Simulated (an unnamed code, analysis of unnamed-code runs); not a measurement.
# The complex V_Si-V_C (Si site 2) axial in SiC (P6_3mc) at charge −1

Wanted: the geometry of V_Si-V_C (Si site 2) axial at charge −1 in SiC (P6_3mc), and the states that it brings. We take a cell of 96 host atoms with 1 Si and 1 C taken out.

Program: the unnamed code. Level of theory: plane-wave PAW DFT, PBE; relaxation and single points of a defect supercell at fixed charge in a uniform background. Results are calculated unless marked as measured.

### Step 1. The starting structure

The cell holds 94 atoms: 47 Si and 47 C. Its edges and angles: a = 10.718 Å, b = 10.718 Å, c = 10.129 Å, α = 90.0°, β = 90.0°, γ = 120.0°. It derives from SiC (space group P6_3mc). Nearest the centre at fractional (0.667, 0.500, 0.844): Si59 at 2.38 Å, Si83 at 2.38 Å, Si81 at 2.38 Å, C65 at 2.39 Å, C89 at 2.39 Å, C87 at 2.39 Å, C46 at 3.24 Å, C72 at 3.24 Å. The cell carries charge −1.

Screening for the image-charge correction: ε∞ = (7.02, 7.02, 7.32), ε0 = (10.34, 10.34, 11.03), from a response run on this crystal (DFPT, PBE) at that run's own cell.

The cell's shortest repeat is 10.1 Å.

The total moment is held at 1 μB.

### Step 2. Relaxing the atoms, PBE

Each atom starts 0.05 Å or so off its site in a random direction: a symmetric start keeps its symmetry, and would miss off-centre moves and Jahn–Teller distortions. Forces are taken at the zone centre alone. The cell holds 1 electron more than the neutral one, with a uniform background that keeps it neutral on the whole. The electron count is odd, so at least one spin is unpaired; this run locks the moment at 1 μB.

Input file qm1_M1.relax_smeared/input.yaml:

```yaml
crystal:
  lattice:
    - [4.64120669, 2.67960199, 0.0]
    - [-4.64120674, 2.6796019, 0.0]
    - [0.0, 0.0, 10.12919782]
  atoms:
    - { symbol: Si, position: [0.0, 0.0, 0.49984857] }
    - { symbol: Si, position: [0.33333333, 0.66666667, 0.49984857] }
    - { symbol: Si, position: [0.66666667, 0.33333333, 0.49984857] }
    - { symbol: Si, position: [0.0, 0.66666667, 0.24990381] }
    - { symbol: Si, position: [0.33333333, 0.33333333, 0.24990381] }
    - { symbol: Si, position: [0.66666667, 0.0, 0.24990381] }
    - { symbol: Si, position: [0.0, 0.33333333, 0.74990381] }
    - { symbol: Si, position: [0.33333333, 0.0, 0.74990381] }
    - { symbol: Si, position: [0.66666667, 0.66666667, 0.74990381] }
    - { symbol: Si, position: [0.0, 0.0, 0.99984857] }
    - { symbol: Si, position: [0.33333333, 0.66666667, 0.99984857] }
    - { symbol: Si, position: [0.66666667, 0.33333333, 0.99984857] }
    - { symbol: C, position: [0.0, 0.0, 0.18730338] }
    - { symbol: C, position: [0.33333333, 0.66666667, 0.18730338] }
    - { symbol: C, position: [0.66666667, 0.33333333, 0.18730338] }
    - { symbol: C, position: [0.0, 0.0, 0.68730338] }
    - { symbol: C, position: [0.33333333, 0.66666667, 0.68730338] }
    - { symbol: C, position: [0.66666667, 0.33333333, 0.68730338] }
    - { symbol: C, position: [0.0, 0.66666667, 0.43794423] }
    - { symbol: C, position: [0.33333333, 0.33333333, 0.43794423] }
    - { symbol: C, position: [0.66666667, 0.0, 0.43794423] }
    - { symbol: C, position: [0.0, 0.33333333, 0.93794423] }
    - { symbol: C, position: [0.33333333, 0.0, 0.93794423] }
    - { symbol: C, position: [0.66666667, 0.66666667, 0.93794423] }
  supercell: [2, 2, 1]
  defects: [{ vacancy: 79 }, { vacancy: 94 }]
total_charge: -1
basis:
  ecutwfc: 420
  xc_grid: 2
hamiltonian:
  xc: pbe
kpoints:
  mp_grid: { grid: [1, 1, 1] }
magnetization:
  spin_polarized: true
  initial_magnetization: 1
  spin_locking: { lock_magnetization: hard }
scf:
  occupations: { method: fermi_dirac, width: 0.01 }
  max_iter: 60
output:
  forces: true
  charged_corrections:
    epsilon: [7.02, 7.02, 7.32]
    static_epsilon: [10.34, 10.34, 11.03]
    defect_position: [0.666667, 0.5, 0.843928]
relax:
  f_tol: 0.01
  max_steps: 80
  random_displacement: { amplitude: 0.05, seed: 6172 }
checkpoint:
  write: "../qm1_M1.relax_smeared.run"
  compress: false
  write_wavefunctions: true
  write_every: 100000
```

The run is started by

```
$ dft run input.yaml --threads 4 --pin off --max-ram 14131MiB --backend cpu --events-out ev --progress --plain --runs-dir out
```

Numbers of over 12 decimals in the logs are rounded to 6 here.

Log:

```text
[... repeated set-up lines and file paths are left out, and long positions are rounded to six places ...]
Engine: dft, aarch64-unknown-linux-gnu
Pseudopotentials: kind: paw
Pseudopotential: Si, paw, valence charge 4, recommended cutoff 420 eV (normal), Si.paw
Pseudopotential: C, paw, valence charge 4, recommended cutoff 420 eV (normal), C.paw
Functional definition: PBE
  parameter kappa = 0.804
  parameter beta = 0.066725
  exchange = pbe_x(kappa = kappa, mu = beta*pi^2/3)
  correlation = pbe_c(beta = beta)
Crystal: 94 atoms, lattice volume = 1007.781 Å³
Basis set: ecut = 420 eV, 19671 PW (Γ), exchange–correlation on 144×144×144 points (8 copies of the dense FFT grid, shifted against one another)
Bands: 283, of which v1, the nominal top of the filled ones, is band 189 counted from 1 (188 counted from 0)
Symmetry: 1 space group operations
k-points: 1
Non-local potential: Si, projectors of the file, l = 0: 2, l = 1: 2, l = 2: 2
Non-local potential: C, projectors of the file, l = 0: 2, l = 1: 2, l = 2: 1
PAW form: soft (Blöchl's): semilocal exchange-correlation on the pseudo side does not see the compensation charge
PAW one-centre angular grid: Si, 110 points (default); XC on 64 Gauss nodes
PAW one-centre angular grid: C, 110 points (default); XC on 64 Gauss nodes
Initial density: superposition of atomic densities (chi_scale 0.1, normalization cell)
Starting moments: Σ|m| = 1 μB on 94 of 94 sites
Initial wavefunctions: pseudopotential atomic-orbital guess
Functional: x = pbe(κ = 0.804, μ = 0.219515), c = pbe(β = 0.066725)
SCF iter   1: F=—  HF=-41756.441038 eV  |F-HF|=—  |Δ(HF+E_count)|=         —  Δρ=7.40e-2 (↑7.40e-2 ↓7.36e-2)  dr2=2.77e2  dr2_m=1.82e-1  M=1.000 μB ∫|m|=1.015 μB  β_m=0.30  ethr=3.10e-3  ⟨swp⟩=6.0  Hψ=2570  notcnv=0  defer=70
preconditioner: auto → Resta (q_TF=auto, 2.316 Å⁻¹)  ε∞=4.3  [insulator: Δε(μ)=0.075 eV  Ē_g=12.567 eV  σ=0.010 eV  W_gap=0.95  n_scr=210 (ndim 8)  ℏωp=22.7 eV  f_vac=0.000  D(μ)=4.53/eV (n_scr^D=8)  ε∞_Penn≈4.3]
spin=Collinear: Resta preconditioning applied to the charge; magnetization (m = ρ↑ − ρ↓) channel mixes plain (no charge-response kernel on spin).
SCF iter   2: F=—  HF=-41697.606608 eV  |F-HF|=—  |Δ(HF+E_count)|=    5.88e1  Δρ=4.05e-2 (↑4.05e-2 ↓4.05e-2)  dr2=8.18e1  dr2_m=1.13e-1  M=1.000 μB ∫|m|=1.028 μB  β_m=0.47  ethr=3.10e-3  ⟨swp⟩=3.0  Hψ=1060  notcnv=0  defer=172
SCF iter   3: F=—  HF=-41675.745483 eV  |F-HF|=—  |Δ(HF+E_count)|=    2.19e1  Δρ=1.46e-2 (↑1.27e-2 ↓1.46e-2)  dr2=8.17e0  dr2_m=7.18e-2  M=1.000 μB ∫|m|=1.142 μB  β_m=0.55  ethr=3.10e-3  ⟨swp⟩=3.0  Hψ=806  notcnv=0  defer=172
SCF iter   4: F=—  HF=-41675.184535 eV  |F-HF|=—  |Δ(HF+E_count)|=   5.61e-1  Δρ=9.02e-3 (↑7.30e-3 ↓9.02e-3)  dr2=3.37e0  dr2_m=4.01e-2  M=1.000 μB ∫|m|=1.088 μB  β_m=0.55  ethr=2.17e-3  ⟨swp⟩=2.0  Hψ=819  notcnv=0  defer=172
SCF iter   5: F=—  HF=-41674.939525 eV  |F-HF|=—  |Δ(HF+E_count)|=   2.45e-1  Δρ=5.19e-3 (↑3.00e-3 ↓5.19e-3)  dr2=1.03e0  dr2_m=2.96e-2  M=1.000 μB ∫|m|=1.102 μB  β_m=0.57  ethr=8.94e-4  ⟨swp⟩=2.0  Hψ=684  notcnv=0  defer=172
SCF iter   6: F=—  HF=-41674.881331 eV  |F-HF|=—  |Δ(HF+E_count)|=   5.82e-2  Δρ=2.68e-3 (↑1.50e-3 ↓2.68e-3)  dr2=2.73e-1  dr2_m=1.45e-2  M=1.000 μB ∫|m|=1.118 μB  β_m=0.74  ethr=2.74e-4  ⟨swp⟩=2.0  Hψ=658  notcnv=0  defer=172
SCF iter   7: F=—  HF=-41674.877146 eV  |F-HF|=—  |Δ(HF+E_count)|=   4.18e-3  Δρ=1.71e-3 (↑7.07e-4 ↓1.71e-3)  dr2=8.64e-2  dr2_m=6.73e-3  M=1.000 μB ∫|m|=1.180 μB  β_m=0.68  ethr=7.24e-5  ⟨swp⟩=2.0  Hψ=569  notcnv=0  defer=172
SCF iter   8: F=—  HF=-41674.880642 eV  |F-HF|=—  |Δ(HF+E_count)|=   3.50e-3  Δρ=1.19e-3 (↑3.25e-4 ↓1.19e-3)  dr2=3.60e-2  dr2_m=3.44e-3  M=1.000 μB ∫|m|=1.205 μB  β_m=0.62  ethr=2.29e-5  ⟨swp⟩=2.0  Hψ=699  notcnv=0  defer=172
SCF iter   9: F=—  HF=-41674.881762 eV  |F-HF|=—  |Δ(HF+E_count)|=   1.12e-3  Δρ=4.83e-4 (↑2.50e-4 ↓4.83e-4)  dr2=3.94e-3  dr2_m=9.58e-4  M=1.000 μB ∫|m|=1.265 μB  β_m=0.81  ethr=9.56e-6  ⟨swp⟩=2.5  Hψ=558  notcnv=0  defer=172
SCF iter  10: F=—  HF=-41674.883660 eV  |F-HF|=—  |Δ(HF+E_count)|=   1.90e-3  Δρ=2.39e-4 (↑9.80e-5 ↓2.39e-4)  dr2=8.78e-4  dr2_m=2.41e-4  M=1.000 μB ∫|m|=1.346 μB  β_m=0.90  ethr=1.05e-6  ⟨swp⟩=3.0  Hψ=697  notcnv=0  defer=172
SCF iter  11: F=—  HF=-41674.885222 eV  |F-HF|=—  |Δ(HF+E_count)|=   1.56e-3  Δρ=1.55e-4 (↑4.98e-5 ↓1.55e-4)  dr2=4.76e-4  dr2_m=7.89e-5  M=1.000 μB ∫|m|=1.401 μB  β_m=0.95  ethr=2.33e-7  ⟨swp⟩=3.0  Hψ=976  notcnv=0  defer=172
SCF iter  12: F=—  HF=-41674.885319 eV  |F-HF|=—  |Δ(HF+E_count)|=   9.77e-5  Δρ=5.82e-5 (↑2.19e-5 ↓5.82e-5)  dr2=8.99e-5  dr2_m=8.65e-6  M=1.000 μB ∫|m|=1.427 μB  β_m=0.96  ethr=1.26e-7  ⟨swp⟩=3.0  Hψ=735  notcnv=0  defer=172
SCF iter  13: F=—  HF=-41674.885324 eV  |F-HF|=—  |Δ(HF+E_count)|=   4.53e-6  Δρ=3.57e-5 (↑1.57e-5 ↓3.57e-5)  dr2=3.78e-5  dr2_m=2.32e-6  M=1.000 μB ∫|m|=1.434 μB  β_m=0.86  ethr=2.38e-8  ⟨swp⟩=2.5  Hψ=740  notcnv=0  defer=172
SCF iter  14: F=—  HF=-41674.885322 eV  |F-HF|=—  |Δ(HF+E_count)|=   1.44e-6  Δρ=1.81e-5 (↑4.90e-6 ↓1.81e-5)  dr2=8.08e-6  dr2_m=7.39e-7  M=1.000 μB ∫|m|=1.434 μB  β_m=0.91  ethr=1.00e-8  ⟨swp⟩=2.0  Hψ=682  notcnv=0  defer=172
SCF iter  15: F=—  HF=-41674.885322 eV  |F-HF|=—  |Δ(HF+E_count)|=   1.09e-7  Δρ=1.19e-5 (↑2.09e-6 ↓1.19e-5)  dr2=4.05e-6  dr2_m=3.21e-7  M=1.000 μB ∫|m|=1.435 μB  β_m=0.75  ethr=6.63e-10  ⟨swp⟩=4.0  Hψ=1274  notcnv=0
SCF iter  16: F=—  HF=-41674.885322 eV  |F-HF|=—  |Δ(HF+E_count)|=   1.33e-7  Δρ=4.13e-6 (↑2.11e-6 ↓4.13e-6)  dr2=7.18e-7  dr2_m=3.48e-8  M=1.000 μB ∫|m|=1.434 μB  β_m=0.66  ethr=6.63e-10  ⟨swp⟩=3.5  Hψ=1245  notcnv=0
SCF iter  17: F=-41674.885322 eV  HF=-41674.885322 eV  |F-HF|=5.70e-8  |Δ(HF+E_count)|=   2.39e-8  Δρ=2.10e-6 (↑4.76e-7 ↓2.10e-6)  dr2=9.02e-8  dr2_m=1.35e-8  M=1.000 μB ∫|m|=1.435 μB  ethr=1.91e-10  ⟨swp⟩=3.0  Hψ=1096  notcnv=0
SCF 1 converged in 17 iterations: F = -41674.885322 eV  dr2 = 9.02e-8
  greatest PAW one-centre occupation: 0.672 electrons in one spin orbital (limit 2), on the C atom at site 64 (counted from 0), in its partial waves of l = 0
relax step   1: F+E_penalty+E_count = -41674.88532216 eV  Δ(F+E_penalty+E_count) = +0.000e0 eV  max|allowed force component| = 2.785e0 eV/Å  Δτ_max = 0.0000 Å  (17 SCF iters, dr2 threshold 2.50e-6 eV, accepted)
[... the SCF cycles and remarks between the steps are left out from here to the last step ...]
relax step   2: F+E_penalty+E_count = -41677.28393074 eV  Δ(F+E_penalty+E_count) = -2.399e0 eV  max|allowed force component| = 1.386e0 eV/Å  Δτ_max = 0.0771 Å  (10 SCF iters, dr2 threshold 1.00e-4 eV, accepted)
[...]
SCF iter   1: F=—  HF=-41678.238295 eV  |F-HF|=—  |Δ(HF+E_count)|=         —  Δρ=6.29e-5 (↑5.39e-5 ↓6.29e-5)  dr2=1.73e-4  dr2_m=3.04e-6  M=1.000 μB ∫|m|=1.169 μB  β_m=0.30  ethr=5.61e-7  ⟨swp⟩=4.0  Hψ=1304  notcnv=0  defer=172
SCF iter   2: F=—  HF=-41678.238270 eV  |F-HF|=—  |Δ(HF+E_count)|=   2.49e-5  Δρ=3.66e-5 (↑3.66e-5 ↓3.59e-5)  dr2=5.71e-5  dr2_m=3.35e-7  M=1.000 μB ∫|m|=1.169 μB  β_m=0.46  ethr=4.58e-8  ⟨swp⟩=2.0  Hψ=655  notcnv=0  defer=172
SCF iter   3: F=—  HF=-41678.239189 eV  |F-HF|=—  |Δ(HF+E_count)|=   9.19e-4  Δρ=4.63e-5 (↑1.50e-5 ↓4.63e-5)  dr2=6.07e-5  dr2_m=3.93e-6  M=1.000 μB ∫|m|=1.169 μB  β_m=0.39  ethr=1.51e-8  ⟨swp⟩=2.0  Hψ=681  notcnv=0  defer=172
SCF iter   4: F=—  HF=-41678.239184 eV  |F-HF|=—  |Δ(HF+E_count)|=   4.37e-6  Δρ=7.31e-6 (↑7.31e-6 ↓6.98e-6)  dr2=1.82e-6  dr2_m=2.97e-8  M=1.000 μB ∫|m|=1.169 μB  β_m=0.45  ethr=1.51e-8  ⟨swp⟩=2.0  Hψ=546  notcnv=0  defer=172
SCF iter   5: F=—  HF=-41678.239184 eV  |F-HF|=—  |Δ(HF+E_count)|=   3.00e-8  Δρ=4.31e-6 (↑2.85e-6 ↓4.31e-6)  dr2=4.42e-7  dr2_m=4.61e-8  M=1.000 μB ∫|m|=1.169 μB  β_m=0.60  ethr=4.82e-10  ⟨swp⟩=2.0  Hψ=736  notcnv=0  defer=172
iter 6 did not close the SCF: its close was put off for a magnetic moment that had not settled (scf_convergence_deferred on its scf_iter line)
SCF iter   6: F=-41678.239184 eV  HF=-41678.239184 eV  |F-HF|=4.29e-8  |Δ(HF+E_count)|=   3.69e-8  Δρ=2.08e-6 (↑9.71e-7 ↓2.08e-6)  dr2=8.88e-8  dr2_m=1.35e-8  M=1.000 μB ∫|m|=1.169 μB  β_m=0.68  ethr=2.65e-11  ⟨swp⟩=2.0  Hψ=1607  notcnv=0
iter 7 did not close the SCF: its close was put off for a magnetic moment that had not settled (scf_convergence_deferred on its scf_iter line)
SCF iter   7: F=-41678.239184 eV  HF=-41678.239184 eV  |F-HF|=1.71e-8  |Δ(HF+E_count)|=   8.85e-9  Δρ=1.13e-6 (↑2.90e-7 ↓1.13e-6)  dr2=2.64e-8  dr2_m=3.84e-9  M=1.000 μB ∫|m|=1.169 μB  β_m=0.81  ethr=2.35e-11  ⟨swp⟩=1.5  Hψ=1428  notcnv=0
iter 8 did not close the SCF: its close was put off for a magnetic moment that had not settled (scf_convergence_deferred on its scf_iter line)
SCF iter   8: F=-41678.239184 eV  HF=-41678.239184 eV  |F-HF|=4.81e-9  |Δ(HF+E_count)|=   1.16e-9  Δρ=5.42e-7 (↑1.16e-7 ↓5.42e-7)  dr2=6.72e-9  dr2_m=8.20e-10  M=1.000 μB ∫|m|=1.169 μB  β_m=0.91  ethr=7.00e-12  ⟨swp⟩=1.0  Hψ=1114  notcnv=0
SCF iter   9: F=-41678.239184 eV  HF=-41678.239184 eV  |F-HF|=5.24e-10  |Δ(HF+E_count)|=  7.28e-12  Δρ=1.73e-7 (↑4.12e-8 ↓1.73e-7)  dr2=7.07e-10  dr2_m=7.78e-11  M=1.000 μB ∫|m|=1.169 μB  ethr=1.78e-12  ⟨swp⟩=1.0  Hψ=1120  notcnv=0
SCF 6 converged in 9 iterations: F = -41678.239184 eV  dr2 = 7.07e-10
relax step   6: F+E_penalty+E_count = -41678.23918431 eV  Δ(F+E_penalty+E_count) = -1.399e-4 eV  max|allowed force component| = 7.770e-3 eV/Å  Δτ_max = 0.0035 Å  (9 SCF iters, accepted)
NSCF: frozen V_eff on 1 k-points
the band table was solved once a step of the walk had ended and its energy, with any forces and stress, was formed, with the checks that follow a solve (2812 applications of the Hamiltonian). They found nothing against the state; [...]
SCF converged after 9 iterations
Stability checked in part: among states of this total moment the steps that led to this state did not find it unstable. No probe was made; neither looks for a lower state of another moment (fixed_total_moment; see scf.lower_state_search)
Magnetization: 1.0000 μB (189.0000 up, 188.0000 down)
Absolute magnetization: 1.1713 μB (∫|ρ↑−ρ↓|, with the PAW one-centre terms)
Spin contamination: 0.0088 ħ² per cell (⟨S²⟩ above its minimum at these occupations)
Per-site moments (μB) at R_I (Å): [(-4.4920805938806953e-5, 0.781221), (-0.000103993, 0.780604), (4.7664661657767594e-5, 0.779181), [... 91 left out ...]
Free energy (F): -41678.239184 eV
Harris-Foulkes:  -41678.239184 eV  (|F-HF|=5.24e-10)
Internal energy: -41678.238744 eV  (E = F + TS)
E sigma→0 (E₀):  -41678.238964 eV
Entropy (-TS):   -0.000440 eV (-0.005 meV/atom)
Fermi energy:    10.371103 (↑ 10.588167, ↓ 10.371103) eV
--- Per-component energies (eV) ---
  E_band       = 1201.213884
  E_kinetic    = 6344.574663
  E_local      = -5417.172763  (includes V_loc(G=0)·N_el)
  E_nonlocal   = 2431.557963
  E_hartree    = 1699.963611
  E_xc         = -4949.578376
  E_vxc        = -5128.189763  (∫ρ·V_xc dr)
  E_paw        = -28764.874474  (= ΣΔE_a)
  E_vpaw       = -429.483992  (= ΣTr[D̂ρ^β])
  E_aug_tail   = 0.000574  (compensation charges beyond the density's cutoff)
  E_ewald      = -13022.709941
  E_smearing   = -0.000440  (= −TS)
  E_closure    = -0.000000  (closes the sum)
  E_deformation_potential = -17.440369  (in the stress; not in F)
  Σ components = -41678.239184   (vs F -41678.239184, Δ=0.00e0)
--- Forces (eV/Å), atoms counted from 1 ---
  atom   1  Si     0.00160039    -0.00110888     0.00079780
  atom   2  Si    -0.00116848     0.00000664     0.00003240
  [... 43 atoms left out ...]
  atom  46  C      0.00332489     0.00361651    -0.00079511
  [... 12 atoms left out ...]
  atom  59  Si     0.00624974    -0.00324641     0.00157370
  [... 5 atoms left out ...]
  atom  65  C     -0.00103117    -0.00028275     0.00122924
  [... 4 atoms left out ...]
  atom  70  C     -0.00252824     0.00443935    -0.00083410
  [... 1 atom left out ...]
  atom  72  C     -0.00321742    -0.00011497     0.00046645
  [... 8 atoms left out ...]
  atom  81  Si     0.00060409     0.00141809     0.00102318
  [... 1 atom left out ...]
  atom  83  Si     0.00023365    -0.00776989    -0.00231910
  [... 3 atoms left out ...]
  atom  87  C     -0.00007782     0.00011531     0.00124207
  [... 1 atom left out ...]
  atom  89  C      0.00053724    -0.00108944     0.00051389
  [... 4 atoms left out ...]
  atom  94  C     -0.00250146     0.00463193    -0.00097408
  max |Σ_I F_I| component: 1.30e-5 eV/Å
--- Charged-cell corrections in eV (Makov–Payne, q = -1.000 e, ε = [10.340, 10.340, 11.030]) ---
  F (periodic)     = -41678.239184  (uncorrected; the corrections below are reported, never added to it)
  E_corr1          = +0.194434  (monopole, q²α_M/2ε̄L, of the cell on which ε is isotropic)
  F Makov-Payne    = -41678.044751  (F + E_corr1; no measured alignment; for a localised charge, not one spread in a band: unchecked)
  no potential alignment in this run, which stands beside a crystal: run the host's input off dft write-host-input, and read the two finished runs by dft place-levels (neither reads a slab, a wire or a sheet, whose cell leaves a vacuum)
--- Band table (eV) ---
  k-point 0 ↑: bands = ["-6.2917", "-5.1112", "-5.1082", "-4.9773", [... 275 left out ...] "16.9681", "16.9748", "17.0786", "17.0840"]
  k-point 0 ↓: bands = ["-6.2855", "-5.1057", "-5.0966", "-4.9742", [... 275 left out ...] "16.9704", "16.9796", "17.0849", "17.0871"]
--- Relaxed structure (6 steps of the walk, 6 accepted, 0 SCFs on fresh bases) ---
  F+E_penalty+E_count = -41678.23918431 eV   max|allowed force component| = 7.770e-3 eV/Å
  atoms:
    - { symbol: Si, position: [-0.000747, -0.000866, 0.500883] }
    - { symbol: Si, position: [0.166945, 0.333964, 0.500918] }
    [... 43 atoms left out ...]
    - { symbol: C, position: [-0.000838, 0.665291, 0.937605] }
    [... 12 atoms left out ...]
    - { symbol: Si, position: [0.666387, 0.335998, 1.002130] }
    [... 5 atoms left out ...]
    - { symbol: C, position: [0.666443, 0.320487, 0.682206] }
    [... 4 atoms left out ...]
    - { symbol: C, position: [0.500133, 0.170569, 0.937763] }
    [... 1 atom left out ...]
    - { symbol: C, position: [0.832603, 0.336762, 0.937761] }
    [... 8 atoms left out ...]
    - { symbol: Si, position: [0.498774, 0.498562, 1.000103] }
    [... 1 atom left out ...]
    - { symbol: Si, position: [0.833988, 0.666165, 1.000238] }
    [... 3 atoms left out ...]
    - { symbol: C, position: [0.489653, 0.497697, 0.686165] }
    [... 1 atom left out ...]
    - { symbol: C, position: [0.843193, 0.674446, 0.686018] }
    [... 4 atoms left out ...]
    - { symbol: C, position: [0.830542, 0.830348, 0.937567] }
```

The job ended after 1.8 min (4 threads of Arm Neoverse V2, shared host; peak memory 1.9 GiB).

Relaxation path:

```tsv
step	energy less that of the first step (eV)	largest force component (eV/Å)
1	0.0000	2.7851
2	-2.3986	1.3857
3	-3.3384	0.1904
4	-3.3525	0.0488
5	-3.3537	0.0246
6	-3.3539	0.0078
```

The atoms that moved most (Å, from the sites as typed, ahead of the random displacement, the mean shift of all atoms taken out):

```tsv
atom	dx	dy	dz	length
C65	0.120	-0.068	-0.052	0.148
C89	0.022	0.096	-0.014	0.100
C87	-0.072	-0.066	-0.012	0.098
Si73	0.008	0.001	0.070	0.070
Si75	0.003	-0.008	0.068	0.068
Si80	0.045	-0.040	-0.024	0.065
Si79	0.057	-0.019	-0.024	0.065
Si9	0.001	0.033	-0.025	0.042
```

The largest force component ends at 0.0078 eV/Å, within the tolerance of 0.01 eV/Å. The energy fell by 3.35 eV, counted from the randomly displaced start.

Neighbours of the ideal centre at the end:

```tsv
atom	distance (Å)
Si59	2.378
Si83	2.388
Si81	2.390
C89	2.469
C87	2.471
C65	2.526
Si80	3.190
Si79	3.193
C72	3.200
C70	3.202
C94	3.210
Si57	3.212
C93	3.214
Si55	3.214
Si31	3.215
Si9	3.219
```

(Continued in part 2 of 2.)

[Logs are printed without paths, hosts, clocks, repeated set-up lines and the standing remarks that a program may print on its own settings, such as how far it seeks lower states.]

[Hosts, paths, dates, database ids (printed as entryN), source tags and the programs' standing remarks are cut or masked in the printed files.]

[A defect's name tells the site on which it was built; relaxed atoms can leave that site.]

[For some hosts the program warned that the k-mesh of the response run may be too coarse for force constants and the static dielectric constant; such warnings are not shown here.]
